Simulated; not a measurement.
**Ho: valence-band photoemission**

What would valence photoemission of Ho look like, and what sets its shape?

Method: DFT, PBEsol, plane-wave PAW, default files, scalar-relativistic, in the first sound run; inputs show where later runs differ.

In doubt: a part-filled 4f shell, where there is one, can sit in one of many states, so energies may not be the lowest and differences between runs may mislead; derivatives with an open 4f shell can jump between states, which bears on forces and vibrations.

## (1) Starting point

The structure is hexagonal, space group P6_3/mmc (No. 194). The conventional cell has a = 3.552 Å, b = 3.552 Å, c = 11.363 Å, α = 90.00°, β = 90.00°, γ = 120.00°. Nearest to Ho lie 12 Ho at 3.50 to 3.55 Å. Nearest to Ho lie 12 Ho at 3.50 to 3.55 Å.

## (2) Self-consistent run, DOS and bands

First the ground state, then the DOS by atom and shell, which the cross sections turn into spectra. The DOS is taken on a denser mesh than the density.

File input.yaml:

```yaml
crystal:
  lattice:
    - [3.5524684568, 0.0, 0.0]
    - [-1.7762342284, 3.0765279297, 0.0]
    - [0.0, 0.0, 11.36326606]
  atoms:
    - { symbol: Ho, position: [0.6666666667, 0.3333333333, 0.75], spin: 4.0 }
    - { symbol: Ho, position: [0.0, 0.0, 0.5], spin: 4.0 }
    - { symbol: Ho, position: [0.3333333333, 0.6666666667, 0.25], spin: 4.0 }
    - { symbol: Ho, position: [0.0, 0.0, 0.0], spin: 4.0 }
magnetization:
  spin_polarized: true
kpoints:
  mp_grid: { grid: [12, 12, 4] }
  band_path:
    path:
      - [[0.0, 0.0, 0.0], [0.5, 0.0, 0.0], [0.333333, 0.333333, 0.0], [0.0, 0.0, 0.0], [0.0, 0.0, 0.5], [0.5, 0.0, 0.5], [0.333333, 0.333333, 0.5], [0.0, 0.0, 0.5]]
      - [[0.5, 0.0, 0.5], [0.5, 0.0, 0.0]]
      - [[0.333333, 0.333333, 0.5], [0.333333, 0.333333, 0.0]]
    npoints: 10
scf:
  occupations: { method: fermi_dirac, width: 0.05 }
  n_extra_bands: 12
hamiltonian:
  xc: pbesol
  pseudopotentials: { kind: paw }
output:
  forces: true
  stress: true
  dos:
    projected: true
    de: 0.05
    e_range: [-28, 12]
    nscf_kmesh: { grid: [18, 18, 6] }
  fatbands: true
```

Started as:

```
> dft run input.yaml --threads 4 --pin off --max-ram 8192MiB --backend cpu --events-out ev --progress --plain --runs-dir out
```

Numbers of over 12 decimals in the logs are rounded to 6 here.

The program printed:

```text
Warning: the band count 54 (scf.n_extra_bands) hosts the net moment |M| = 16.0000 μB (N_el = 84) but caps the reachable moment at 2·n_bands − N_el = 24.0000 μB, below the 60 bands that the automatic rule leaves for it — a moment growing past the seed, or the majority channel's smearing tail, pins there with fewer empty majority states than that count leaves; raise or omit scf.n_extra_bands unless the cap is intended
Ho: projections on atomic orbitals take those of the free atom [Kr 4d10] 4f11 5s2 5p6 5d0 6s2, of charge +0.00 (hamiltonian.pseudopotentials.projection_atoms); the dataset's partial waves leave at most 4.5e-4 of an orbital's norm unspanned inside its sphere
scf.n_extra_bands = 12 over 42 filled bands (N_el = 84.0): the run solves 54 bands
Engine: dft, aarch64-unknown-linux-gnu
Pseudopotentials: kind: paw
Pseudopotential: Ho, paw, valence charge 21, recommended cutoff 420 eV (normal), Ho.paw
Functional definition: PBEsol
  exchange = pbesol_x
  correlation = pbesol_c
Crystal: 4 atoms, lattice volume = 124.192 Å³
Basis set: ecut = 420 eV, 2407 PW (Γ), exchange–correlation on 48×48×160 points (8 copies of the dense FFT grid, shifted against one another)
Bands: 54, of which v1, the nominal top of the filled ones, is band 42 counted from 1 (41 counted from 0)
Symmetry: 24 space group operations
Space group: P63/mmc (ITA 194), of the structure as read, at distance tolerance 5.0e-5 Å
Magnetic group: BNS 194.263 (UNI 1493), of the structure as read, at distance tolerance 5.0e-5 Å
k-points: 57 of 576
Non-local potential: Ho, projectors of the file, l = 0: 3, l = 1: 2, l = 2: 2, l = 3: 3
PAW form: soft (Blöchl's): semilocal exchange-correlation on the pseudo side does not see the compensation charge
PAW frozen core: Ho, regenerated for the run's functional, and the local potential with it (the file was generated under x = pbe(κ = 0.804, μ = 0.219515), c = pbe(β = 0.066725))
PAW one-centre angular grid: Ho, 590 points (default); XC on 64 Gauss nodes
Initial density: superposition of atomic densities (chi_scale 0.1, normalization cell)
Starting moments: Σ|m| = 16 μB on 4 of 4 sites
Initial wavefunctions: pseudopotential atomic-orbital guess
Functional: x = pbesol(κ = 0.804, μ = 0.123457), c = pbesol(β = 0.046)
iter 1 solved again at ethr=1.07e-3 eV; its pass at ethr=3.10e-3 eV (dr2=8.97e-1 eV) is discarded
SCF iter   1: F=—  HF=-44829.629883 eV  |F-HF|=—  |Δ(HF+E_count)|=         —  Δρ=2.13e-2 (↑1.08e-2 ↓2.13e-2)  dr2=8.97e-1  dr2_m=9.00e-2  M=14.819 μB ∫|m|=14.819 μB  β_m=0.30  ethr=1.07e-3  ⟨swp⟩=1.0  Hψ=28042  notcnv=0
Mixer restart at iter 1: flushing history
preconditioner: auto → Kerker (q_TF=auto, 2.556 Å⁻¹)  [metal: Δε(μ)=0.001 eV  Ē_g=8.632 eV  σ=0.050 eV  W_gap=0.00  n_scr=38 (ndim 8)  ℏωp=29.0 eV  f_vac=0.000  D(μ)=88.80/eV (n_scr^D=3100)]
spin=Collinear: Kerker preconditioning applied to the charge; magnetization (m = ρ↑ − ρ↓) channel mixes plain (no charge-response kernel on spin).
SCF iter   2: F=—  HF=-44829.998065 eV  |F-HF|=—  |Δ(HF+E_count)|=   3.68e-1  Δρ=1.72e-2 (↑6.17e-3 ↓1.72e-2)  dr2=2.52e-1  dr2_m=9.61e-2  M=14.835 μB ∫|m|=14.835 μB  β_m=0.65  ethr=1.07e-3  ⟨swp⟩=2.8  Hψ=10451  notcnv=0
SCF iter   3: F=—  HF=-44831.878557 eV  |F-HF|=—  |Δ(HF+E_count)|=         —  Δρ=1.70e-2 (↑3.87e-3 ↓1.70e-2)  dr2=9.96e-2  dr2_m=8.39e-2  M=14.849 μB ∫|m|=14.852 μB  β_m=1.00  ethr=3.00e-4  ⟨swp⟩=3.3  Hψ=14160  notcnv=0  defer=8  κ⁻¹=1.0e0(r=1)
SCF iter   4: F=—  HF=-44831.075219 eV  |F-HF|=—  |Δ(HF+E_count)|=   8.03e-1  Δρ=6.42e-3 (↑3.74e-3 ↓6.42e-3)  dr2=1.17e-1  dr2_m=2.31e-3  M=14.776 μB ∫|m|=14.781 μB  β_m=0.65  ethr=5.95e-5  ⟨swp⟩=4.3  Hψ=15838  notcnv=0  defer=8
SCF iter   5: F=—  HF=-44830.990953 eV  |F-HF|=—  |Δ(HF+E_count)|=   8.43e-2  Δρ=4.29e-3 (↑1.55e-3 ↓4.29e-3)  dr2=8.32e-3  dr2_m=5.47e-3  M=14.724 μB ∫|m|=14.730 μB  β_m=0.52  ethr=5.95e-5  ⟨swp⟩=3.4  Hψ=16167  notcnv=0  defer=3
SCF iter   6: F=—  HF=-44831.015947 eV  |F-HF|=—  |Δ(HF+E_count)|=   2.50e-2  Δρ=2.45e-3 (↑9.50e-4 ↓2.45e-3)  dr2=2.99e-3  dr2_m=1.89e-3  M=14.718 μB ∫|m|=14.724 μB  β_m=0.49  ethr=9.91e-6  ⟨swp⟩=2.2  Hψ=10329  notcnv=0  defer=3
SCF iter   7: F=—  HF=-44831.029787 eV  |F-HF|=—  |Δ(HF+E_count)|=   1.38e-2  Δρ=8.04e-4 (↑5.65e-4 ↓8.04e-4)  dr2=1.16e-3  dr2_m=3.98e-5  M=14.679 μB ∫|m|=14.686 μB  β_m=0.79  ethr=3.56e-6  ⟨swp⟩=2.0  Hψ=11638  notcnv=0  defer=3
SCF iter   8: F=—  HF=-44831.025937 eV  |F-HF|=—  |Δ(HF+E_count)|=   3.85e-3  Δρ=1.55e-3 (↑7.18e-5 ↓1.55e-3)  dr2=3.88e-4  dr2_m=6.85e-4  M=14.642 μB ∫|m|=14.648 μB  β_m=0.90  ethr=1.38e-6  ⟨swp⟩=2.0  Hψ=10990  notcnv=0  defer=3  recentre
[...]
SCF 1 converged in 25 iterations: F = -44831.030768 eV  dr2 = 4.60e-8
  greatest PAW one-centre occupation: 1.000 electrons in one spin orbital (limit 2), on the Ho atom at site 2 (counted from 0), in its partial waves of l = 0
Symmetry: 12 space group operations
k-points: 69 of 576
Initial density: read from a saved state, or passed on in memory by an earlier SCF of this step, an earlier step, the calling program or the single point that the run made first
Starting moments: Σ|m| = 16 μB on 4 of 4 sites; this step starts from the density that it was given
[...]
preconditioner: auto → Kerker (q_TF=auto, 2.556 Å⁻¹)  [metal: Δε(μ)=0.001 eV  Ē_g=8.992 eV  σ=0.050 eV  W_gap=0.00  n_scr=38 (ndim 8)  ℏωp=29.0 eV  f_vac=0.000  D(μ)=21.15/eV (n_scr^D=362)]
spin=Collinear: Kerker preconditioning applied to the charge; magnetization (m = ρ↑ − ρ↓) channel mixes plain (no charge-response kernel on spin).
[...]
SCF iter  10: F=-44831.233918 eV  HF=-44831.233918 eV  |F-HF|=2.82e-8  |Δ(HF+E_count)|=    0.00e0  Δρ=4.03e-6 (↑1.27e-7 ↓4.03e-6)  dr2=2.47e-8  dr2_m=4.35e-9  M=14.191 μB ∫|m|=14.196 μB  ethr=2.94e-11  ⟨swp⟩=1.0  Hψ=15459  notcnv=0
SCF 2 converged in 10 iterations: F = -44831.233918 eV  dr2 = 2.47e-8
Initial wavefunctions: those read from a saved state, or passed on in memory by an earlier step or the calling program
iter 1 solved again at ethr=2.98e-11 eV; its pass at ethr=3.10e-3 eV (dr2=2.50e-8 eV) is discarded
SCF iter   1: F=—  HF=-44831.233918 eV  |F-HF|=—  |Δ(HF+E_count)|=         —  Δρ=4.04e-6 (↑1.41e-7 ↓4.04e-6)  dr2=2.50e-8  dr2_m=4.34e-9  M=14.191 μB ∫|m|=14.196 μB  β_m=0.30  ethr=2.98e-11  ⟨swp⟩=1.1  Hψ=29936  notcnv=0
preconditioner: auto → Kerker (q_TF=auto, 2.556 Å⁻¹)  [metal: Δε(μ)=0.001 eV  Ē_g=8.983 eV  σ=0.050 eV  W_gap=0.01  n_scr=38 (ndim 8)  ℏωp=29.0 eV  f_vac=0.000  D(μ)=21.61/eV (n_scr^D=362)]
spin=Collinear: Kerker preconditioning applied to the charge; magnetization (m = ρ↑ − ρ↓) channel mixes plain (no charge-response kernel on spin).
SCF iter   2: F=—  HF=-44831.233918 eV  |F-HF|=—  |Δ(HF+E_count)|=   5.68e-8  Δρ=6.14e-5 (↑9.04e-7 ↓6.14e-5)  dr2=5.51e-6  dr2_m=1.04e-6  M=14.191 μB ∫|m|=14.196 μB  β_m=0.16  ethr=2.97e-11  ⟨swp⟩=4.2  Hψ=23629  notcnv=0  recentre
SCF iter   3: F=-44831.233918 eV  HF=-44831.233918 eV  |F-HF|=6.84e-10  |Δ(HF+E_count)|=   5.70e-8  Δρ=7.29e-7 (↑7.85e-8 ↓7.29e-7)  dr2=6.22e-10  dr2_m=1.70e-10  M=14.191 μB ∫|m|=14.196 μB  ethr=2.97e-11  ⟨swp⟩=2.8  Hψ=25335  notcnv=0
SCF 3 converged in 3 iterations: F = -44831.233918 eV  dr2 = 6.22e-10
k-points: 57 of 576 (time reversal used)
iter 1 solved again at ethr=1.19e-10 eV; its pass at ethr=1.19e-6 eV (dr2=3.08e-7 eV) is discarded
SCF iter   1: F=—  HF=-44831.030768 eV  |F-HF|=—  |Δ(HF+E_count)|=         —  Δρ=6.03e-6 (↑5.74e-7 ↓6.03e-6)  dr2=4.60e-8  dr2_m=9.81e-9  M=14.643 μB ∫|m|=14.650 μB  ethr=1.19e-10  ⟨swp⟩=2.7  Hψ=69836  notcnv=0
spin=Collinear: Kerker preconditioning applied to the charge; magnetization (m = ρ↑ − ρ↓) channel mixes plain (no charge-response kernel on spin).
SCF iter   2: F=—  HF=-44831.138659 eV  |F-HF|=—  |Δ(HF+E_count)|=   1.08e-1  Δρ=4.55e-3 (↑1.08e-3 ↓4.55e-3)  dr2=2.47e-2  dr2_m=6.43e-3  M=14.573 μB ∫|m|=14.579 μB  ethr=1.19e-6  ⟨swp⟩=2.1  Hψ=39457  notcnv=0
SCF iter   3: F=—  HF=-44831.143616 eV  |F-HF|=—  |Δ(HF+E_count)|=   4.96e-3  Δρ=1.94e-3 (↑1.83e-4 ↓1.94e-3)  dr2=6.00e-3  dr2_m=9.24e-4  M=14.443 μB ∫|m|=14.449 μB  ethr=1.19e-6  ⟨swp⟩=2.0  Hψ=20695  notcnv=0
SCF iter   4: F=—  HF=-44831.143533 eV  |F-HF|=—  |Δ(HF+E_count)|=   8.29e-5  Δρ=2.29e-4 (↑1.15e-5 ↓2.29e-4)  dr2=6.66e-5  dr2_m=1.42e-5  M=14.449 μB ∫|m|=14.455 μB  ethr=1.19e-6  ⟨swp⟩=1.0  Hψ=12768  notcnv=0
an SCF from an earlier converged SCF that another search, or another magnetic order, replaced, along what its orbitals showed of its open shells (or to have them read), with 12 of the crystal's symmetry operations given up, reached no lower state that the run goes on to. This is no proof of a minimum
NSCF: frozen V_eff on 93 k-points
NSCF: frozen V_eff on 202 k-points
SCF converged after 3 iterations
Stability not told: the SCF's own minimisation came to no verdict on its close; the lowest value that the minimisation read is 2.6e-2 (residual 3.6e-3): no lower mode is shown, and none is ruled out
Magnetization: 14.1906 μB (49.0953 up, 34.9047 down)
Absolute magnetization: 14.1896 μB (∫|ρ↑−ρ↓|, with the PAW one-centre terms)
Spin contamination: 0.2476 ħ² per cell (⟨S²⟩ above its minimum at these occupations)
Per-site moments (μB) at R_I (Å): [(3.526677, 1.445335), (3.533629, 1.445335), (3.526677, 1.445335), (3.533629, 1.445335)]
Free energy (F): -44831.233918 eV
Harris-Foulkes:  -44831.233918 eV  (|F-HF|=6.84e-10)
Internal energy: -44831.040560 eV  (E = F + TS)
E sigma→0 (E₀):  -44831.137239 eV
Entropy (-TS):   -0.193358 eV (-48.340 meV/atom)
Fermi energy:    12.492741 eV
--- Per-component energies (eV) ---
  E_band       = 47.616216
  E_kinetic    = 1472.066891
  E_local      = -15446.334559  (includes V_loc(G=0)·N_el)
  E_nonlocal   = 2551.176829
  E_hartree    = 6613.222486
  E_xc         = -765.775058
  E_vxc        = -881.973419  (∫ρ·V_xc dr)
  E_paw        = -27588.740279  (= ΣΔE_a)
  E_vpaw       = -873.763961  (= ΣTr[D̂ρ^β])
  E_aug_tail   = 0.000122  (compensation charges beyond the density's cutoff)
  E_ewald      = -11670.221354
  E_core_change = 3.564363  (= ΣΔE_core)
  E_smearing   = -0.193358  (= −TS)
  E_closure    = -0.000000  (closes the sum)
  Σ components = -44831.233918   (vs F -44831.233918, Δ=0.00e0)
--- Forces (eV/Å), atoms counted from 1 ---
  atom   1  Ho    -0.00000000    -0.00000000     0.00000000
  atom   2  Ho    -0.00000000     0.00000000    -0.00000000
  atom   3  Ho     0.00000000     0.00000000     0.00000000
  atom   4  Ho     0.00000000     0.00000000     0.00000000
  max |Σ_I F_I| component: 8.67e-19 eV/Å
--- Stress (GPa, compression-positive) ---
       -0.156891       0.000000       0.000000
        0.000000      -0.156891      -0.000000
       -0.000000       0.000000       0.734048
  P = ⅓ Tr σ = 0.1401 GPa (1.401 kbar)
--- Band table (eV; the first three rows and the last of 138) ---
  k-point 0 ↑: bands = [... 38 lower, 10.3451, 10.3527, 10.3527, 10.3736, 10.3757, 10.3823, 10.3823, 10.3979, ... 8 higher]
  k-point 1 ↑: bands = [... 38 lower, 10.3438, 10.3510, 10.3510, 10.3733, 10.3751, 10.3847, 10.3847, 10.3957, ... 8 higher]
  k-point 2 ↑: bands = [... 38 lower, 10.3472, 10.3472, 10.3472, 10.3472, 10.3740, 10.3740, 10.3903, 10.3903, ... 8 higher]
  k-point 68 ↓: bands = [... 38 lower, 12.7060, 12.7060, 13.1322, 13.1322, 13.1638, 13.1754, 13.1863, 13.1863, ... 8 higher]
```

The job ended after 5 min (4 threads of Arm Neoverse V2, shared host; peak memory 2.6 GiB; 20 min of CPU time).

The column dr2 measures how far the density is from self-consistency, as an energy; F and HF (Harris–Foulkes) agree once it is small.

Numbers from this step:

* free energy: -44831.2339 eV
* energy at zero smearing: -44831.1372 eV
* smearing term TS: 0.1934 eV
* Fermi energy: 12.49 eV
* magnetization: 14.19 μB
* absolute magnetization: 14.19 μB
* site moments: 3.527, 3.534, 3.527, 3.534 μB
* symmetry operations: 12
* pressure: 0.1401 GPa
* zero of energy: Fermi level
* share of occupied states in no projected shell: 0.0012 of the occupied states in the window
* DOS at the Fermi level: 12.62 states/eV/cell

Electronic bands along the path, in eV, zero at the Fermi level; # counts the bands kept:

```
    point  up #33  up #34  up #35  up #36  down #17  down #18  down #19  down #20
        Γ    1.22    1.27    1.30    2.10     -0.14     -0.14     -0.12     -0.12
  halfway    0.11    0.53    0.80    0.84     -0.12     -0.12     -0.09     -0.05
        M   -0.32   -0.18    0.00    0.81     -0.10     -0.09     -0.08     -0.07
  halfway   -0.26   -0.05    0.17    0.69     -0.08     -0.08     -0.07     -0.05
        K   -0.31   -0.23   -0.12   -0.12     -0.07     -0.04     -0.04      0.08
  halfway   -0.06    0.36    0.62    0.99     -0.11     -0.10     -0.09      0.05
        Γ    1.22    1.27    1.30    2.10     -0.14     -0.14     -0.12     -0.12
  halfway    1.04    1.13    1.67    2.15     -0.14     -0.14     -0.12     -0.12
        A    1.00    1.00    2.08    2.08     -0.13     -0.13     -0.13     -0.13
  halfway    0.14    0.14    0.92    0.92     -0.12     -0.12     -0.09     -0.09
        L   -0.41   -0.41    0.63    0.63     -0.10     -0.10     -0.07     -0.07
  halfway   -0.18   -0.18    0.39    0.39     -0.09     -0.08     -0.06     -0.05
        H   -0.27   -0.27   -0.15   -0.15      0.01      0.01      0.05      0.10
  halfway    0.11    0.12    0.65    0.65     -0.12     -0.10     -0.09     -0.06
        A    1.00    1.00    2.08    2.08     -0.13     -0.13     -0.13     -0.13
jump to L   -0.41   -0.41    0.63    0.63     -0.10     -0.10     -0.07     -0.07
  halfway   -0.44   -0.26    0.28    0.79     -0.10     -0.09     -0.08     -0.07
        M   -0.32   -0.18    0.00    0.81     -0.10     -0.09     -0.08     -0.07
jump to H   -0.27   -0.27   -0.15   -0.15      0.01      0.01      0.05      0.10
  halfway   -0.28   -0.27   -0.13   -0.13     -0.04     -0.04     -0.04      0.10
        K   -0.31   -0.23   -0.12   -0.12     -0.07     -0.04     -0.04      0.08
```

Of the projections kept (Ho s, Ho d, Ho f, not projected), the largest for each band there; the rest of the weight can lie on other orbitals:

```
point              up #33     up #34     up #35     up #36   down #17   down #18   down #19   down #20
    Γ  not projected 1.00  Ho d 0.68  Ho d 0.68  Ho d 1.00  Ho f 1.00  Ho f 1.00  Ho f 1.00  Ho f 1.00
    M           Ho d 0.91  Ho d 0.96  Ho d 0.92  Ho d 0.61  Ho f 1.00  Ho f 0.99  Ho f 1.00  Ho f 0.97
    K           Ho d 0.96  Ho d 0.90  Ho d 0.95  Ho d 0.95  Ho f 1.00  Ho d 0.56  Ho d 0.56  Ho f 0.55
    Γ  not projected 1.00  Ho d 0.68  Ho d 0.68  Ho d 1.00  Ho f 1.00  Ho f 1.00  Ho f 1.00  Ho f 1.00
    A           Ho s 0.61  Ho s 0.61  Ho d 0.95  Ho d 0.95  Ho f 1.00  Ho f 1.00  Ho f 1.00  Ho f 1.00
    L           Ho d 0.98  Ho d 0.98  Ho d 0.66  Ho d 0.66  Ho f 0.99  Ho f 0.99  Ho f 0.99  Ho f 0.99
```

The DOS has structure finer than the step of the table below, so its rows give means over 1 eV, whole bins alone (the curve runs from -24.8 to 0.375 eV). Peaks (eV: height): total -22.8: 31.8, -2.9: 114, -2.1: 116, -0.1: 80.9; Ho 4f -2.9: 113, -2.1: 113, -0.1: 76.6; Ho 5d -0.6: 3.16, -0.3: 6.47, 0.3: 5.00; Ho 6s -22.1: 0.173, -2.9: 0.626, -2.1: 0.709, -0.2: 0.260; Ho 6p* -2.9: 0.228, -2.1: 0.202, -0.2: 0.226.

* holds the states left over by the projection beside any projected weight of its own. The DOS by E, zero at the Fermi level; means over each step; values in states/eV/cell:

```
E (eV)   total    Ho 4f    Ho 5d   Ho 6s   Ho 6p*   Ho 5p
   -24       0        0        0       0        0       0
   -23    12.0  0.00271    0.178  0.0457        0    11.8
   -22    12.0  0.00299    0.199  0.0530        0    11.7
   -21  0.0427        0   3.9e-5  4.8e-6        0  0.0427
   -20       0        0        0       0        0       0
   -19       0        0        0       0        0       0
   -18       0        0        0       0        0       0
   -17       0        0        0       0        0       0
   -16       0        0        0       0        0       0
   -15       0        0        0       0        0       0
   -14       0        0        0       0        0       0
   -13       0        0        0       0        0       0
   -12       0        0        0       0        0       0
   -11       0        0        0       0        0       0
   -10       0        0        0       0        0       0
    -9       0        0        0       0        0       0
    -8       0        0        0       0        0       0
    -7       0        0        0       0        0       0
    -6       0        0        0       0        0       0
    -5   0.122        0  0.00383   0.117  0.00154       0
    -4   0.535  0.00131   0.0892   0.430   0.0144       0
    -3    13.0     12.0    0.409   0.579   0.0560       0
    -2    18.3     15.9     1.67   0.656   0.0910       0
    -1    3.70    0.285     2.97   0.353   0.0894       0
```

Simulated valence spectra by photon energy, shown to 13 eV, since a deeper line would dwarf them at some energies; the 100 % can be that line's tail at the edge; this run's widths, added to any smearing of the DOS itself: Gaussian 0.35 eV, Lorentzian 0.2 eV plus 0.05 an eV of depth. Table of intensity by binding energy, zero at the Fermi level; values in % of the maximum within 13 eV:

```
binding energy (eV)  21.2 eV  100 eV  1486.7 eV  5414.7 eV  8047.8 eV
               -1.0     2.62    2.23       2.26       2.50       2.76
               -0.5     7.27    6.73       6.77       7.04       7.32
                0.0     65.6    73.5       73.4       72.9       72.5
                0.5     78.8    40.8       41.7       45.7       48.5
                1.0     62.3    8.47       9.73       15.7       20.1
                1.5     53.2    13.0       14.0       19.0       23.0
                2.0     55.0    79.8       79.4       78.3       78.4
                2.5     32.4    54.3       54.0       53.1       53.5
                3.0     28.5    68.2       67.5       64.9       64.0
                3.5     8.72    12.6       12.6       13.4       14.8
                4.0     3.81    3.86       3.94       4.97       6.42
                4.5     1.88    1.98       2.04       2.87       4.01
                5.0     1.02    1.22       1.26       1.81       2.55
                5.5    0.676   0.841      0.872       1.28       1.80
                6.0    0.500   0.619      0.650       1.05       1.54
                6.5    0.390   0.477      0.511      0.925       1.43
                7.0    0.314   0.380      0.416      0.853       1.38
                7.5    0.259   0.312      0.350      0.813       1.37
                8.0    0.218   0.261      0.302      0.796       1.39
                8.5    0.186   0.223      0.267      0.795       1.43
                9.0    0.161   0.193      0.241      0.808       1.48
                9.5    0.140   0.170      0.221      0.832       1.56
               10.0    0.124   0.151      0.207      0.868       1.65
               10.5    0.110   0.136      0.196      0.914       1.77
               11.0   0.0983   0.124      0.190      0.971       1.90
               11.5        -   0.115      0.186       1.04       2.06
               12.0        -   0.107      0.185       1.12       2.24
               12.5        -   0.101      0.187       1.22       2.45
```

[end of part 1 of 6]

[Logs are printed without paths, hosts, clocks, repeated set-up lines and the standing remarks that a program may print on its own settings, such as how far it seeks lower states.]

[Hosts, paths, dates, database ids (printed as entryN), source tags and the programs' standing remarks are cut or masked in the printed files.]

[Maps of the electrostatic potential energy from the program leave out the sawtooth potential of an applied field or a dipole correction, so their vacuum need not be flat; work functions include it.]

[Peak lists hold at most the 14 tallest peaks of each spectrum; further lines can be left out.]
